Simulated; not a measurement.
## LiCoPO4: paramagnetic NMR shifts

Wanted: contact shifts and dipolar anisotropies of 7Li, 31P and 17O in paramagnetic LiCoPO4 at 320 K.

Method: DFT, PBEsol+U, plane-wave PAW, default files (PAW set soft_2), collinear spin, scalar-relativistic.

## (1) Set-up

The cell holds 28 atoms: 4 Co, 4 P, 16 O and 4 Li. Cell: a = 5.113 Å, b = 8.492 Å, c = 8.658 Å, α = 72.2°, β = 90.0°, γ = 90.0°.

The cell is a computed entry of the Materials Project; it need not be the form that is stable at ambient conditions. The atoms were relaxed beforehand at this level of theory at fixed cell, with all moments parallel.

## (2) Saturated spin state

With all Co moments parallel, the spin density at each nucleus is that of the fully magnetised paramagnet. A Hubbard U holds the open shell closer to the ion than the plain functional does, which changes how much spin reaches the ligands.

The input, input.yaml:

```yaml
crystal:
  lattice:
    - [5.1130940047, 0.0, 0.0]
    - [0.0003634206, 8.4924866277, 0.0]
    - [0.0007741954, 2.6537333266, 8.2414364131]
  atoms:
    - { symbol: Co, position: [0.81765035, 0.6456757744, 0.7424768945], spin: 3.0 }
    - { symbol: Co, position: [0.6833292625, 0.0190714059, 0.2481287194], spin: 3.0 }
    - { symbol: Co, position: [0.1823545043, 0.1456690599, 0.7424860829], spin: 3.0 }
    - { symbol: Co, position: [0.316714398, 0.5190591898, 0.2481209681], spin: 3.0 }
    - { symbol: P, position: [0.1924096911, 0.1459317128, 0.3690254813] }
    - { symbol: P, position: [0.8076123806, 0.6459377831, 0.3690195887] }
    - { symbol: P, position: [0.690367872, 0.2615634168, 0.8646948013] }
    - { symbol: P, position: [0.3096101914, 0.7615548964, 0.8647037109] }
    - { symbol: O, position: [0.7516469934, 0.1108264195, 0.0141812607] }
    - { symbol: O, position: [0.248330658, 0.6108200855, 0.0141907728] }
    - { symbol: O, position: [0.8934906563, 0.1138572978, 0.3899392414] }
    - { symbol: O, position: [0.106525109, 0.6138473391, 0.3899374] }
    - { symbol: O, position: [0.3060388776, 0.185270796, 0.5196846851] }
    - { symbol: O, position: [0.6939558977, 0.68525569, 0.5196941878] }
    - { symbol: O, position: [0.2512850163, 0.2980740654, 0.2199438828] }
    - { symbol: O, position: [0.7487505882, 0.7980878288, 0.2199522601] }
    - { symbol: O, position: [0.812683919, 0.2239716506, 0.7150032472] }
    - { symbol: O, position: [0.1873237461, 0.7239670877, 0.7150145081] }
    - { symbol: O, position: [0.3911388292, 0.2886644095, 0.8398535287] }
    - { symbol: O, position: [0.6088308353, 0.7886858301, 0.8398331129] }
    - { symbol: O, position: [0.6696790084, 0.491750853, 0.3460132489] }
    - { symbol: O, position: [0.3303522189, 0.991734727, 0.3460327848] }
    - { symbol: O, position: [0.8203830947, 0.4175296443, 0.888601257] }
    - { symbol: O, position: [0.179561102, 0.917523207, 0.8886083227] }
    - { symbol: Li, position: [0.6836771772, 0.2569030936, 0.4951791239] }
    - { symbol: Li, position: [0.3163399573, 0.7569013253, 0.495189261] }
    - { symbol: Li, position: [0.1780924739, 0.3871271725, 0.9860456408] }
    - { symbol: Li, position: [0.8218641915, 0.8871462382, 0.9860460262] }
magnetization:
  spin_polarized: true
kpoints:
  mp_grid: { grid: [4, 3, 3] }
scf:
  lower_state_search: "off"
  occupations: { method: fermi_dirac, width: 0.02 }
hamiltonian:
  xc: pbesol
  hubbard: [{ species: Co, l: d, u_eff: 3.3 }]
output:
  efg:
    contact_densities: true
    quadrupole_moments_barn: { Co: 0.42, O: -0.02558, Li: -0.0401 }
  forces: false
  write_density: true
  write_potential: true
  elf: true
  volumetric_format: npy
```

Started as:

```
$ dft run input.yaml --threads 4 --pin off --max-ram 16384MiB --backend cpu --events-out ev --progress --plain --runs-dir out
```

Numbers of over 12 decimals in the logs are rounded to 6 here.

The program printed:

```text
[a pick of lines, long numbers rounded; other set-up, energy and force rows are left out]
Functional definition: PBEsol
Crystal: 28 atoms, lattice volume = 357.867 Å³
Basis set: ecut = 420 eV, 7003 PW (Γ)
Symmetry: 1 space group operations
Magnetic group: BNS 1.1 (UNI 1), of the structure as read, at distance tolerance 7.1e-5 Å
k-points: 19 of 36 (time reversal used)
Functional: x = pbesol(κ = 0.804, μ = 0.123457), c = pbesol(β = 0.046)
SCF iter   1: F=—  HF=-33177.529649 eV  |F-HF|=—  |Δ(HF+E_count)|=         —  Δρ=3.41e-1 (↑7.83e-2 ↓3.41e-1)  dr2=5.32e2  dr2_m=6.10e1  M=2.029 μB ∫|m|=2.088 μB  β_m=0.30  ethr=3.10e-3  ⟨swp⟩=7.2  Hψ=22305  notcnv=0  defer=136
preconditioner: auto → Kerker (q_TF=auto, 2.468 Å⁻¹)  [metal: Δε(μ)=0.000 eV  Ē_g=15.108 eV  σ=0.020 eV  W_gap=0.00  n_scr=82 (ndim 8)  ℏωp=24.5 eV  f_vac=0.068  D(μ)=30.89/eV (n_scr^D=372)]
SCF iter   2: F=—  HF=-33130.434732 eV  |F-HF|=—  |Δ(HF+E_count)|=    4.71e1  Δρ=7.67e-2 (↑7.31e-2 ↓7.67e-2)  dr2=3.80e1  dr2_m=1.46e0  M=12.000 μB ∫|m|=12.075 μB  β_m=0.30  ethr=3.10e-3  ⟨swp⟩=4.0  Hψ=11647  notcnv=0  defer=889
preconditioner: auto → Resta (q_TF=auto, 2.468 Å⁻¹)  ε∞=3.8  [insulator: Δε(μ)=0.212 eV  Ē_g=14.562 eV  σ=0.020 eV  W_gap=0.99  n_scr=82 (ndim 8)  ℏωp=24.5 eV  f_vac=0.063  D(μ)=0.40/eV (n_scr^D=0)  ε∞_Penn≈3.8]
SCF iter   3: F=—  HF=-33124.422688 eV  |F-HF|=—  |Δ(HF+E_count)|=    6.01e0  Δρ=4.14e-2 (↑3.48e-2 ↓4.14e-2)  dr2=9.66e0  dr2_m=7.01e-1  M=12.000 μB ∫|m|=12.052 μB  β_m=0.30  ethr=3.10e-3  ⟨swp⟩=2.8  Hψ=10107  notcnv=0  defer=914
SCF iter   4: F=—  HF=-33124.697933 eV  |F-HF|=—  |Δ(HF+E_count)|=   2.75e-1  Δρ=2.58e-2 (↑1.85e-2 ↓2.58e-2)  dr2=3.31e0  dr2_m=3.26e-1  M=12.000 μB ∫|m|=12.047 μB  β_m=0.49  ethr=3.10e-3  ⟨swp⟩=2.9  Hψ=8930  notcnv=0  defer=977
SCF iter   5: F=—  HF=-33126.854726 eV  |F-HF|=—  |Δ(HF+E_count)|=    2.16e0  Δρ=1.74e-2 (↑1.03e-2 ↓1.74e-2)  dr2=1.45e0  dr2_m=6.96e-2  M=12.000 μB ∫|m|=12.069 μB  β_m=0.53  ethr=1.69e-3  ⟨swp⟩=3.6  Hψ=8811  notcnv=0  defer=959
SCF iter   6: F=—  HF=-33127.213258 eV  |F-HF|=—  |Δ(HF+E_count)|=   3.59e-1  Δρ=6.12e-3 (↑2.01e-3 ↓6.12e-3)  dr2=1.96e-1  dr2_m=2.92e-2  M=12.000 μB ∫|m|=12.068 μB  β_m=0.76  ethr=7.39e-4  ⟨swp⟩=2.6  Hψ=9052  notcnv=0  defer=959
SCF iter   7: F=—  HF=-33127.248539 eV  |F-HF|=—  |Δ(HF+E_count)|=   3.53e-2  Δρ=2.34e-3 (↑2.33e-3 ↓2.34e-3)  dr2=4.18e-2  dr2_m=1.77e-3  M=12.000 μB ∫|m|=12.065 μB  β_m=0.68  ethr=1.00e-4  ⟨swp⟩=3.8  Hψ=8989  notcnv=0  defer=956
SCF iter   8: F=—  HF=-33127.247740 eV  |F-HF|=—  |Δ(HF+E_count)|=   7.99e-4  Δρ=1.36e-3 (↑6.39e-4 ↓1.36e-3)  dr2=7.62e-3  dr2_m=1.09e-3  M=12.000 μB ∫|m|=12.064 μB  β_m=0.84  ethr=2.13e-5  ⟨swp⟩=3.0  Hψ=8439  notcnv=0  defer=956
SCF iter   9: F=—  HF=-33127.260096 eV  |F-HF|=—  |Δ(HF+E_count)|=   1.24e-2  Δρ=7.15e-4 (↑4.97e-4 ↓7.15e-4)  dr2=2.36e-3  dr2_m=2.08e-4  M=12.000 μB ∫|m|=12.064 μB  β_m=0.90  ethr=3.89e-6  ⟨swp⟩=2.7  Hψ=8514  notcnv=0  defer=956
SCF iter  10: F=—  HF=-33127.261958 eV  |F-HF|=—  |Δ(HF+E_count)|=   1.86e-3  Δρ=7.61e-4 (↑6.64e-4 ↓7.61e-4)  dr2=3.78e-3  dr2_m=7.49e-5  M=12.000 μB ∫|m|=12.064 μB  β_m=0.72  ethr=1.21e-6  ⟨swp⟩=2.6  Hψ=8284  notcnv=0  defer=956
SCF iter  11: F=—  HF=-33127.261120 eV  |F-HF|=—  |Δ(HF+E_count)|=   8.38e-4  Δρ=2.25e-4 (↑1.04e-4 ↓2.25e-4)  dr2=1.73e-4  dr2_m=2.98e-5  M=12.000 μB ∫|m|=12.064 μB  β_m=0.86  ethr=1.21e-6  ⟨swp⟩=2.4  Hψ=8240  notcnv=0  defer=956
SCF iter  12: F=—  HF=-33127.261374 eV  |F-HF|=—  |Δ(HF+E_count)|=   2.55e-4  Δρ=1.52e-4 (↑1.24e-4 ↓1.52e-4)  dr2=1.78e-4  dr2_m=5.01e-6  M=12.000 μB ∫|m|=12.064 μB  β_m=0.75  ethr=8.85e-8  ⟨swp⟩=2.9  Hψ=8456  notcnv=0  defer=956
SCF iter  13: F=—  HF=-33127.261392 eV  |F-HF|=—  |Δ(HF+E_count)|=   1.77e-5  Δρ=1.07e-4 (↑7.19e-5 ↓1.07e-4)  dr2=6.08e-5  dr2_m=2.63e-6  M=12.000 μB ∫|m|=12.064 μB  β_m=0.77  ethr=8.85e-8  ⟨swp⟩=2.0  Hψ=7388  notcnv=0  defer=956
SCF iter  14: F=—  HF=-33127.261309 eV  |F-HF|=—  |Δ(HF+E_count)|=   8.27e-5  Δρ=4.19e-5 (↑1.52e-5 ↓4.19e-5)  dr2=4.43e-6  dr2_m=1.25e-6  M=12.000 μB ∫|m|=12.064 μB  β_m=0.89  ethr=3.10e-8  ⟨swp⟩=2.1  Hψ=7197  notcnv=0  defer=956
SCF iter  15: F=—  HF=-33127.261339 eV  |F-HF|=—  |Δ(HF+E_count)|=   3.00e-5  Δρ=2.90e-5 (↑1.33e-5 ↓2.90e-5)  dr2=1.62e-6  dr2_m=6.33e-7  M=12.000 μB ∫|m|=12.064 μB  β_m=0.94  ethr=2.26e-9  ⟨swp⟩=2.9  Hψ=8248  notcnv=0  defer=956
SCF iter  16: F=—  HF=-33127.261351 eV  |F-HF|=—  |Δ(HF+E_count)|=   1.14e-5  Δρ=2.80e-5 (↑1.50e-5 ↓2.80e-5)  dr2=2.70e-6  dr2_m=3.94e-7  M=12.000 μB ∫|m|=12.064 μB  β_m=0.97  ethr=8.29e-10  ⟨swp⟩=2.2  Hψ=7898  notcnv=0  defer=956
SCF iter  17: F=—  HF=-33127.261364 eV  |F-HF|=—  |Δ(HF+E_count)|=   1.30e-5  Δρ=2.33e-5 (↑2.27e-5 ↓2.33e-5)  dr2=4.05e-6  dr2_m=1.50e-7  M=12.000 μB ∫|m|=12.064 μB  β_m=0.79  ethr=8.29e-10  ⟨swp⟩=2.5  Hψ=7939  notcnv=0  defer=956
SCF iter  18: F=—  HF=-33127.261367 eV  |F-HF|=—  |Δ(HF+E_count)|=   3.04e-6  Δρ=8.61e-6 (↑3.14e-6 ↓8.61e-6)  dr2=2.69e-7  dr2_m=4.82e-8  M=12.000 μB ∫|m|=12.064 μB  β_m=0.89  ethr=8.29e-10  ⟨swp⟩=2.3  Hψ=7899  notcnv=0  defer=956
SCF iter  19: F=—  HF=-33127.261368 eV  |F-HF|=—  |Δ(HF+E_count)|=   1.44e-6  Δρ=8.19e-6 (↑5.98e-6 ↓8.19e-6)  dr2=3.87e-7  dr2_m=1.92e-8  M=12.000 μB ∫|m|=12.064 μB  β_m=0.83  ethr=5.10e-11  ⟨swp⟩=15.2  Hψ=28479  notcnv=0
[...]
electrostatic potential = -618.889328 V   contact ρ = 2141.883895 e/Å³   contact ρ_s (e/Å³): all electrons +0.472096, valence +0.546060
  atom  11  O  V_zz =    +8.890231   η = 0.5597   by run symmetry: allowed   C_q = -5.4988 MHz
            electrostatic potential = -618.772344 V   contact ρ = 2142.256778 e/Å³   contact ρ_s (e/Å³): all electrons +0.357273, valence +0.429130
  atom  12  O  V_zz =    +8.889611   η = 0.5597   by run symmetry: allowed   C_q = -5.4984 MHz
            electrostatic potential = -618.772615 V   contact ρ = 2142.257209 e/Å³   contact ρ_s (e/Å³): all electrons +0.357368, valence +0.429241
  atom  13  O  V_zz =    +9.244533   η = 0.4268   by run symmetry: allowed   C_q = -5.7179 MHz
            electrostatic potential = -618.812154 V   contact ρ = 2141.953914 e/Å³   contact ρ_s (e/Å³): all electrons +0.409519, valence +0.483983
  atom  14  O  V_zz =    +9.244117   η = 0.4267   by run symmetry: allowed   C_q = -5.7177 MHz
            electrostatic potential = -618.812282 V   contact ρ = 2141.953698 e/Å³   contact ρ_s (e/Å³): all electrons +0.409510, valence +0.483980
  atom  15  O  V_zz =    +8.368942   η = 0.4597   by run symmetry: allowed   C_q = -5.1764 MHz
            electrostatic potential = -618.950004 V   contact ρ = 2142.312477 e/Å³   contact ρ_s (e/Å³): all electrons +0.406051, valence +0.488758
  atom  16  O  V_zz =    +8.369116   η = 0.4597   by run symmetry: allowed   C_q = -5.1765 MHz
            electrostatic potential = -618.949830 V   contact ρ = 2142.311978 e/Å³   contact ρ_s (e/Å³): all electrons +0.406078, valence +0.488780
  atom  17  O  V_zz =    +8.430093   η = 0.6390   by run symmetry: allowed   C_q = -5.2142 MHz
            electrostatic potential = -618.872526 V   contact ρ = 2142.301965 e/Å³   contact ρ_s (e/Å³): all electrons +0.358591, valence +0.438949
  atom  18  O  V_zz =    +8.431171   η = 0.6388   by run symmetry: allowed   C_q = -5.2149 MHz
            electrostatic potential = -618.872530 V   contact ρ = 2142.301401 e/Å³   contact ρ_s (e/Å³): all electrons +0.358519, valence +0.438872
  atom  19  O  V_zz =    +8.725514   η = 0.5765   by run symmetry: allowed   C_q = -5.3969 MHz
            electrostatic potential = -618.809927 V   contact ρ = 2142.340265 e/Å³   contact ρ_s (e/Å³): all electrons +0.343303, valence +0.417773
  atom  20  O  V_zz =    +8.724183   η = 0.5766   by run symmetry: allowed   C_q = -5.3961 MHz
            electrostatic potential = -618.809940 V   contact ρ = 2142.340843 e/Å³   contact ρ_s (e/Å³): all electrons +0.343305, valence +0.417786
  atom  21  O  V_zz =    +8.510851   η = 0.5613   by run symmetry: allowed   C_q = -5.2641 MHz
            electrostatic potential = -618.878327 V   contact ρ = 2142.391518 e/Å³   contact ρ_s (e/Å³): all electrons +0.340612, valence +0.421265
  atom  22  O  V_zz =    +8.509450   η = 0.5616   by run symmetry: allowed   C_q = -5.2633 MHz
            electrostatic potential = -618.878119 V   contact ρ = 2142.391816 e/Å³   contact ρ_s (e/Å³): all electrons +0.340636, valence +0.421300
  atom  23  O  V_zz =    +9.126415   η = 0.4193   by run symmetry: allowed   C_q = -5.6449 MHz
            electrostatic potential = -618.835864 V   contact ρ = 2142.093314 e/Å³   contact ρ_s (e/Å³): all electrons +0.386722, valence +0.458599
  atom  24  O  V_zz =    +9.126652   η = 0.4194   by run symmetry: allowed   C_q = -5.6450 MHz
            electrostatic potential = -618.836166 V   contact ρ = 2142.093168 e/Å³   contact ρ_s (e/Å³): all electrons +0.386681, valence +0.458566
  atom  25  Li V_zz =    -0.043338   η = 0.9885   by run symmetry: allowed   C_q = +0.0420 MHz
            electrostatic potential = -167.482107 V   contact ρ = 92.975997 e/Å³   contact ρ_s (e/Å³): all electrons +0.004587, valence +0.004577
  atom  26  Li V_zz =    -0.043367   η = 0.9913   by run symmetry: allowed   C_q = +0.0420 MHz
            electrostatic potential = -167.482223 V   contact ρ = 92.976013 e/Å³   contact ρ_s (e/Å³): all electrons +0.004589, valence +0.004579
  atom  27  Li V_zz =    +0.097147   η = 0.3370   by run symmetry: allowed   C_q = -0.0942 MHz
            electrostatic potential = -167.431875 V   contact ρ = 92.969572 e/Å³   contact ρ_s (e/Å³): all electrons +0.004915, valence +0.004850
  atom  28  Li V_zz =    +0.097284   η = 0.3332   by run symmetry: allowed   C_q = -0.0943 MHz
            electrostatic potential = -167.432316 V   contact ρ = 92.969647 e/Å³   contact ρ_s (e/Å³): all electrons +0.004916, valence +0.004851
--- Band table (eV; the first three rows and the last of 38) ---
  k-point 0 ↑: bands = ["-91.5607", "-91.5606", "-91.5450", "-91.5450", "-55.1647", "-55.1645", "-55.0869", "-55.0868", "-54.9614", "-54.9613", "-54.9502", "-54.9502", "-54.8438", "-54.8436", "-54.7969", "-54.7969", "-38.6187", "-38.6183", "-38.5742", "-38.5741", "-16.8377", "-16.7394", "-16.7252", "-16.7049", "-14.4067", "-14.3744", "-14.3308", "-14.2968", "-14.2758", "-14.2626", "-14.2619", "-14.2439", "-14.2067",  [...]
  k-point 1 ↑: bands = ["-91.5607", "-91.5606", "-91.5450", "-91.5450", "-55.1647", "-55.1645", "-55.0869", "-55.0868", "-54.9614", "-54.9613", "-54.9502", "-54.9502", "-54.8438", "-54.8436", "-54.7969", "-54.7969", "-38.6187", "-38.6183", "-38.5742", "-38.5741", "-16.8142", "-16.7649", "-16.7206", "-16.7097", "-14.4172", "-14.3441", "-14.3152", "-14.2919", "-14.2858", "-14.2642", "-14.2609", "-14.2370", "-14.2188",  [...]
  k-point 2 ↑: bands = ["-91.5607", "-91.5606", "-91.5450", "-91.5450", "-55.1647", "-55.1645", "-55.0869", "-55.0868", "-54.9614", "-54.9613", "-54.9502", "-54.9502", "-54.8438", "-54.8436", "-54.7969", "-54.7969", "-38.6187", "-38.6183", "-38.5742", "-38.5741", "-16.8107", "-16.7544", "-16.7312", "-16.7140", "-14.3868", "-14.3470", "-14.3398", "-14.2951", "-14.2732", "-14.2711", "-14.2606", "-14.2541", "-14.2106",  [...]
  k-point 18 ↓: bands = ["-88.4018", "-88.4016", "-88.3933", "-88.3933", "-51.9573", "-51.9571", "-51.9089", "-51.9088", "-51.8680", "-51.8680", "-51.8576", "-51.8574", "-51.8374", "-51.8373", "-51.8213", "-51.8212", "-38.6177", "-38.6174", "-38.5729", "-38.5728", "-16.6360", "-16.6359", "-16.6152", "-16.6147", "-14.3223", "-14.3053", "-14.2792", "-14.2679", "-14.1786", "-14.1719", "-14.1576", "-14.1553", "-14.1153", [...]
Occupation matrices written to <dir>
[key lines of the parts left out:]
SCF converged after 20 iterations
Magnetization: 12.0000 μB (104.0000 up, 92.0000 down)
Free energy (F): -33127.261368 eV
Fermi energy:    5.386084 eV
```

Elapsed: 34 s, on 4 threads of AMD EPYC 9R45, shared host; peak memory 2.4 GiB.

The cell holds 12.00 μB on 4 Co, so S = 1.50. The contact field is B = (2μ₀/3) μB ρ_s, 7.769 T for 1 e/Å³, and A_iso = γB/(2πS) sums over all ions. The valence part leaves out the polarisation of the shells that the files keep in the core (H has none; for Li and Na most or all inner electrons count as valence):

```tsv
site	atom	atoms in cell	links to Co	field (T)	valence part (T)	A_iso (MHz)
Li(1)	25	2	4 Co through links of 106 to 114° (4)	0.0356	0.0356	0.393
Li(2)	27	2	3 Co through links of 94° (2) and 105 to 113° (2)	0.0382	0.0377	0.421
P(1)	5	2	4 Co through links of 118 to 124° (3) and 134° (1)	1.10	1.09	12.7
P(2)	7	2	4 Co through links of 115 to 120° (2), 129° (1) and 142° (1)	1.66	1.63	19.1
O(1)	9	2	bonded to 1 Co at 1.97 Å	3.67	4.24	-14.1
O(2)	11	2	bonded to 1 Co at 1.98 Å	2.78	3.33	-10.7
O(3)	13	2	bonded to 1 Co at 1.96 Å	3.18	3.76	-12.2
O(4)	15	2	bonded to 1 Co at 1.99 Å	3.15	3.80	-12.1
O(5)	17	2	bonded to 1 Co at 1.99 Å	2.79	3.41	-10.7
O(6)	19	2	bonded to 1 Co at 1.99 Å	2.67	3.25	-10.3
O(7)	21	2	bonded to 1 Co at 1.98 Å	2.65	3.27	-10.2
O(8)	23	2	bonded to 1 Co at 1.96 Å	3.00	3.56	-11.6
```

Spin density in the bc plane at fractional x = 0.178, with atoms of Co and P and O and Li within 0.2 Å of it.

Ten even steps from '0' (0.0 e/Å³) to '9' (6.4 e/Å³), each cell a mean:
```
000000000000000000000000
000000000000000000000000
000000000000000000000000
000000000000000000000000
001210000000000000000000
003950000000000000000000
001761000000000000000000
000110000000000000000000
000000000000000000000000
000000000000000000000000
000000000000000000000000
000000000000000000000000
000000000000000000000000
000000000000000000000000
000000000000000000000000
000000000000000000000000
000000000000000000000000
000000000000000000000000
000000000000000000000000
000000000000000000000000
000000000000000000000000
000000000000000000000000
000000000000000000000000
000000000000000000000000
```
Columns run along b (8.5 Å), rows up along c (8.7 Å). Atoms in or near the plane, at fractional coordinates: Co at (0.15, 0.74), P at (0.15, 0.37), O at (0.72, 0.72), O at (0.92, 0.89), Li at (0.39, 0.99).

(Part 1 of 2 ends here.)

[Logs are printed without paths, hosts, clocks, repeated set-up lines and the standing remarks that a program may print on its own settings, such as how far it seeks lower states.]

[Hosts, paths, dates, database ids (printed as entryN), source tags and the programs' standing remarks are cut or masked in the printed files.]
